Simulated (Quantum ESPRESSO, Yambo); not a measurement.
# Quasiparticle gap of Cu2O (Cuprite) in Yambo, part 2 of 3

Wanted: ground state, empty states, screening and self-energy for Cu2O (Cuprite).

Quantum ESPRESSO 7.5 and Yambo 5.3.0; LDA and many-body steps on it, plane waves. Known limits of the many-body steps: not at the basis limit; d shell near the gap, gap tends to lie low; coarse k mesh.

So far. Step 2 (Ground state): The gap is direct, at Γ. Step 3 (Bands along the symmetry lines): The gap is 0.508 eV, as in the run before at this level.

The database entry behind the starting cell differs from later determinations by our own check (0.1 to 0.3 % short, probably kX units), so it need not match the best structure at ambient conditions.

In doubt: a PseudoDojo file used here is known to give poor structures and forces, which bears on pressures, cells, forces and phonons.

**4. Empty states on the mesh, 4×4×4 mesh, 158 bands**

Level of this step: DFT, LDA, plane waves, norm-conserving pseudopotentials (Quantum ESPRESSO).

The sums over transitions need many empty states on a uniform mesh; this step solves for them.

pw.in

```
&control
  calculation = 'nscf'
  prefix = 'x'
  outdir = 'o'
  pseudo_dir = 'pseudo'
/
&system
  ibrav = 0
  nat = 6
  ntyp = 2
  ecutwfc = 76.0
  nbnd = 158
  force_symmorphic = .true.
/
&electrons
  conv_thr = 1e-9
  electron_maxstep = 80
  diago_full_acc = .true.
  diago_thr_init = 5e-6
/
ATOMIC_SPECIES
  Cu 63.546 Cu.upf
  O 15.999 O.upf
CELL_PARAMETERS angstrom
  4.2600000000 0.0000000000 0.0000000000
  0.0000000000 4.2600000000 0.0000000000
  0.0000000000 0.0000000000 4.2600000000
ATOMIC_POSITIONS crystal
  Cu 0.2500000000 0.2500000000 0.2500000000
  Cu 0.2500000000 0.7500000000 0.7500000000
  Cu 0.7500000000 0.7500000000 0.2500000000
  Cu 0.7500000000 0.2500000000 0.7500000000
  O 0.0000000000 0.0000000000 0.0000000000
  O 0.5000000000 0.5000000000 0.5000000000
K_POINTS automatic
  4 4 4 0 0 0
```

Launch:

```bash
$ OMP_NUM_THREADS=1 mpirun -n 4 pw.x -nk 4 -in pw.in > pw.out
```

Output:

```text
[banner, memory and clock lines left out]
Program PWSCF v.7.5 starts

     Atomic positions and unit cell read from directory:
     o/x.save/

     Message from routine setup:
     using ibrav=0 with symmetry is DISCOURAGED, use correct ibrav instead

     G-vector sticks info

     bravais-lattice index     =            0
     lattice parameter (alat)  =       8.0502  a.u.
     unit-cell volume          =     521.7055 (a.u.)^3
     number of atoms/cell      =            6
     number of atomic types    =            2
     number of electrons       =        88.00
     number of Kohn-Sham states=          158
     kinetic-energy cutoff     =      76.0000  Ry
     charge density cutoff     =     304.0000  Ry
     Exchange-correlation= SLA  PW   NOGX NOGC
                           (   1   4   0   0   0   0   0)

     celldm(1)=   8.050233  celldm(2)=   0.000000  celldm(3)=   0.000000
     celldm(4)=   0.000000  celldm(5)=   0.000000  celldm(6)=   0.000000

     crystal axes: (cart. coord. in units of alat)
               a(1) = (   1.000000   0.000000   0.000000 )
               a(2) = (   0.000000   1.000000   0.000000 )
               a(3) = (   0.000000   0.000000   1.000000 )

     reciprocal axes: (cart. coord. in units 2 pi/alat)
               b(1) = (  1.000000  0.000000  0.000000 )
               b(2) = (  0.000000  1.000000  0.000000 )
               b(3) = (  0.000000  0.000000  1.000000 )
     Pseudo is Norm-conserving + core correction, Zval = 19.0
     Generated using ONCVPSP code by D. R. Hamann
     Using radial grid of 1456 points,  6 beta functions with:
     Pseudo is Norm-conserving + core correction, Zval =  6.0
     Generated using ONCVPSP code by D. R. Hamann
     Using radial grid of  926 points,  5 beta functions with:
     Cu               19.00    63.54600     Cu( 1.00)
     O                 6.00    15.99900     O ( 1.00)

     24 Sym. Ops. (no inversion) found

   Cartesian axes

     site n.     atom                  positions (alat units)
         1        Cu     tau(   1) = (   0.2500000   0.2500000   0.2500000  )
         2        Cu     tau(   2) = (   0.2500000   0.7500000   0.7500000  )
         3        Cu     tau(   3) = (   0.7500000   0.7500000   0.2500000  )
         4        Cu     tau(   4) = (   0.7500000   0.2500000   0.7500000  )
         5        O      tau(   5) = (   0.0000000   0.0000000   0.0000000  )
         6        O      tau(   6) = (   0.5000000   0.5000000   0.5000000  )

     number of k points=    10
                       cart. coord. in units 2pi/alat
        k(    1) = (   0.0000000   0.0000000   0.0000000), wk =   0.0312500
        k(    2) = (   0.0000000   0.0000000   0.2500000), wk =   0.1875000
        k(    3) = (   0.0000000   0.0000000  -0.5000000), wk =   0.0937500
[...]
k(    9) = (   0.2500000  -0.5000000  -0.5000000), wk =   0.1875000
        k(   10) = (  -0.5000000  -0.5000000  -0.5000000), wk =   0.0312500

     Dense  grid:    46753 G-vectors     FFT dimensions: (  45,  45,  45)

     The potential is recalculated from file :
     o/x.save/charge-density

     Starting wfcs are   48 randomized atomic wfcs +  110 random wfcs

     Band Structure Calculation

     End of band structure calculation

          k = 0.0000 0.0000 0.0000 (  5743 PWs)   bands (ev):

  -100.3338-100.3320-100.3320-100.3320 -58.3727 -58.3586 -58.3586 -58.3586
   -58.0867 -58.0867 -58.0781 -58.0781 -58.0781 -58.0769 -58.0769 -58.0769
    -8.9773  -8.1769   3.5452   3.5452   3.5452   6.0066   6.0220   6.0220
     6.0220   7.9401   7.9401   8.0238   8.0238   8.0238   8.9665   8.9665
[...]
[... 8 further rows ...]
[...]
77.0622  77.4911  77.4911  77.4911  78.7472  78.7472

          k = 0.0000 0.0000 0.2500 (  5814 PWs)   bands (ev):

  -100.3335-100.3323-100.3321-100.3321 -58.3721 -58.3609 -58.3598 -58.3598
[...]
[... 8 further rows ...]
[...]
77.0000  78.4181  78.7560  78.8776  79.0141  79.0141

          k = 0.0000 0.0000-0.5000 (  5846 PWs)   bands (ev):

  -100.3330-100.3330-100.3321-100.3321 -58.3667 -58.3667 -58.3604 -58.3604
[...]
38.2957  38.2957  38.3545  38.3545  38.6197  38.6197  41.9026  41.9026
     [... 8 further rows ...]
    72.2367  72.2367  73.1266  73.1266  73.1573  73.1573  75.8052  75.8052
    77.2436  77.2436  79.5850  79.5850  81.1300  81.1300

          k = 0.0000 0.2500 0.2500 (  5866 PWs)   bands (ev):

     [... further k-points ...]

     highest occupied, lowest unoccupied level (ev):    10.9200   11.4279

     XML data file, pseudopotentials, collected wavefunctions
```

Elapsed: 23 s, on 4 MPI ranks of Arm Neoverse V1, shared host; peak memory 0.54 GiB.

Numbers from this step:

- gap: 0.5079 eV
- k of the valence top: 0, 0, 0
- k of the conduction bottom: 0, 0, 0
- least direct gap: 0.5079 eV
- k points computed: 10
- lowest point of the top converged band, above the valence top: 64.8436 eV

On this mesh the gap is 0.508 eV.

**5. Conversion and set-up**

This step: Yambo 5.3.0; conversion and set-up on LDA, plane waves, norm-conserving pseudopotentials.

The states are converted to the many-body program's format and the q mesh is built.

Launch:

```bash
$ (cd o/x.save; p2y > p2y.log; mv SAVE ../..); yambo > setup.log
```

Output:

```text
 Yambo, version 5.3.0

 [02] CORE Variables Setup
 =========================

  [02.01] Unit cells
  ==================

  Cell kind             :  CUB
  Atoms in the cell     :  Cu  O
  number of Cu atoms    :   4
  number of O  atoms    :  2

  List of atomic masses
  Mass of Cu    :  63.54600
  Mass of O     :  15.99900

  List of atomic coordinates    : [cc]
  Cu1       :  2.012558  2.012558  2.012558  order 1
  Cu2       :  2.012558  6.037675  6.037675  order 2
  Cu3       :  6.037675  6.037675  2.012558  order 3
  Cu4       :  6.037675  2.012558  6.037675  order 4
  O1       :  0.000000  0.000000  0.000000  order 5
  O2       :  4.025117  4.025117  4.025117  order 6

  Alat factors          :  8.050233  8.050233  8.050233 [a.u.]
  Direct lattice volume :  521.7055 [a.u.]
  Direct lattice vectors:  A[ 1 ]  A[ 2 ]  A[ 3 ]
   A[ 1 ]:  1.000000  0.000000  0.000000  [iru]
   8.050233  0.000000  0.000000  [cc]
   A[ 2 ]:  0.000000  1.000000  0.000000  [iru]
   0.000000  8.050233  0.000000  [cc]
   A[ 3 ]:  0.000000  0.000000  1.000000  [iru]
   0.000000  0.000000  8.050233  [cc]

  Recip. lattice volume :  0.475460 [a.u.]
  Recip. lattice vectors:  B[ 1 ]  B[ 2 ]  B[ 3 ]
   B[ 1 ]:  1.000000  0.000000  0.000000  [iku]
   0.780497  0.000000  0.000000  [cc]
   B[ 2 ]:  0.000000  1.000000  0.000000  [iku]
   0.000000  0.780497  0.000000  [cc]
   B[ 3 ]:  0.000000  0.000000  1.000000  [iku]
   0.000000  0.000000  0.780497  [cc]

  [02.02] Symmetries
  ==================

  Inversion symmetry    : yes
  Spatial inversion     : no
  Inversion index       :  25
  K-space Time-reversal : yes
  Magnetic symmetries   : no
  Time-reversal derived K-space symmetries:   25   48
  Group table correct   : yes
  Symmetries units      :  [cc]

   [S  1]:  1.000000  0.000000  0.000000  0.000000  1.000000  0.000000  0.000000  0.000000  1.000000
   [S  2]: -1.000000  0.000000  0.000000  0.000000 -1.000000  0.000000  0.000000  0.000000  1.000000
   [S  3]: -1.000000  0.000000  0.000000  0.000000  1.000000  0.000000  0.000000  0.000000 -1.000000
[...]
[S  9]:  0.000000  1.000000  0.000000  0.000000  0.000000  1.000000  1.000000  0.000000  0.000000
   [S 10]:  0.000000 -1.000000  0.000000  0.000000  0.000000 -1.000000  1.000000  0.000000  0.000000
     [... 36 further rows ...]
   [S*47]:  1.000000 -0.000000 -0.000000 -0.000000 -0.000000 -1.000000 -0.000000  1.000000 -0.000000
   [S*48]:  1.000000 -0.000000 -0.000000 -0.000000 -0.000000  1.000000 -0.000000 -1.000000 -0.000000

  [02.03] Reciprocal space
  ========================

  nG shells         :   418
  nG charge         :   46753
  nG WFs            :   7152
  nC WFs            :   5904
  G-vecs. in first 41 shells:  [ Number ]
     1    7   19   27   33   57   81   93  123
    147   171   179   203   251   257   305   341   365
    389   437   461   485   515   587   619   691   739
[...]
BZ  K-points                                      :   64

  K/Q-points units:
  rlu = crystal or reduced units; cc = cartesian coordinates; iku = interal k-units

  K [ 1]         [rlu]:  0.000000  0.000000  0.000000
         WF components:   5743
  K [ 2]         [rlu]:  0.000000  0.000000  0.250000
         WF components:   5814
  K [ 3]         [rlu]:  0.000000  0.000000 -0.500000
         WF components:   5846
[...]
K [ 8]         [rlu]:  0.250000  0.250000 -0.500000
[...]
K [ 9]         [rlu]:  0.250000 -0.500000 -0.500000
         WF components:   5836
  K [10]         [rlu]: -0.500000 -0.500000 -0.500000
         WF components:   5904

  [02.05] Energies & Occupations
  ==============================

  [X] === General ===
  [X] Electronic Temperature                        :  0.000000  0.000000 [eV K]
  [X] Bosonic    Temperature                        :  0.000000  0.000000 [eV K]
  [X] Finite Temperature mode                       : no
  [X] El. density                                   :  0.11383E+25 [cm-3]
  [X] Fermi Level                                   :  10.91997 [eV]

  [X] === Gaps and Widths ===
  [X] Conduction Band Min                           :  0.507930 [eV]
  [X] Valence Band Max                              :  0.000000 [eV]
  [X] Filled Bands                                  :   44
  [X] Empty Bands                                   :   45  158
  [X] Direct Gap                                    :  0.507930 [eV]
  [X] Direct Gap localized at k                     :  1
  [X] Indirect Gap                                  :  0.507930 [eV]
  [X] Indirect Gap between kpts                     :  1  1
  [X] Last valence band width                       :  0.668997 [eV]
  [X] 1st conduction band width                     :  1.887454 [eV]

  E @ K [ 1]:  [eV]
  -111.2538 -111.2519 -111.2519 -111.2519  -69.2927  -69.2786  -69.2786  -69.2786
  -69.00669 -69.00669 -68.99809 -68.99809 -68.99809 -68.99690 -68.99690 -68.99690
  -19.89724 -19.09685  -7.37478  -7.37478  -7.37478  -4.91334  -4.89798  -4.89798
[...]
occ @ K [ 1]
[...]
E @ K [ 2]:  [eV]
[...]
occ @ K [ 2]
[...]
E @ K [ 3]:  [eV]
[...]
occ @ K [ 3]
[...]
E @ K [ 8]:  [eV]
[...]
occ @ K [ 8]
[...]
E @ K [ 9]:  [eV]
[...]
occ @ K [ 9]
[...]
E @ K [10]:  [eV]
[...]
occ @ K [10]
[...]
0.000000  0.000000  0.000000  0.000000  0.000000  0.000000  0.000000  0.000000
   0.000000  0.000000  0.000000  0.000000  0.000000  0.000000  0.000000  0.000000

 [03] Transferred momenta grid and indexing
 ==========================================

 IBZ Q-points                                      :  10
 BZ  Q-points                                      :   64

 K/Q-points units:
 rlu = crystal or reduced units; cc = cartesian coordinates; iku = interal k-units

 Q [ 1]         [rlu]:  0.000000  0.000000  0.000000
 Q [ 2]         [rlu]:  0.000000  0.000000  0.250000
 Q [ 3]         [rlu]:  0.000000  0.000000 -0.500000
[...]
Q [ 8]         [rlu]:  0.250000  0.250000 -0.500000
 Q [ 9]         [rlu]:  0.250000 -0.500000 -0.500000
 Q [10]         [rlu]: -0.500000 -0.500000 -0.500000

  [03.01] X indexes
  =================

   [03.01.01] Sigma indexes
   ========================

 [06] Game Over & Game summary
```

(Continued in part 3 of 3.)

[Paths, hosts, dates, memory and timing lines, banners, echoed tables and standing remarks are left out of the program output.]

[Logs are printed without paths, hosts, clocks, repeated set-up lines and the standing remarks that a program may print on its own settings, such as how far it seeks lower states.]

[Runs of the session that timed out or met a known fault of the program may be left out.]

[Hosts, paths, dates, database ids (printed as entryN), source tags and the programs' standing remarks are cut or masked in the printed files.]
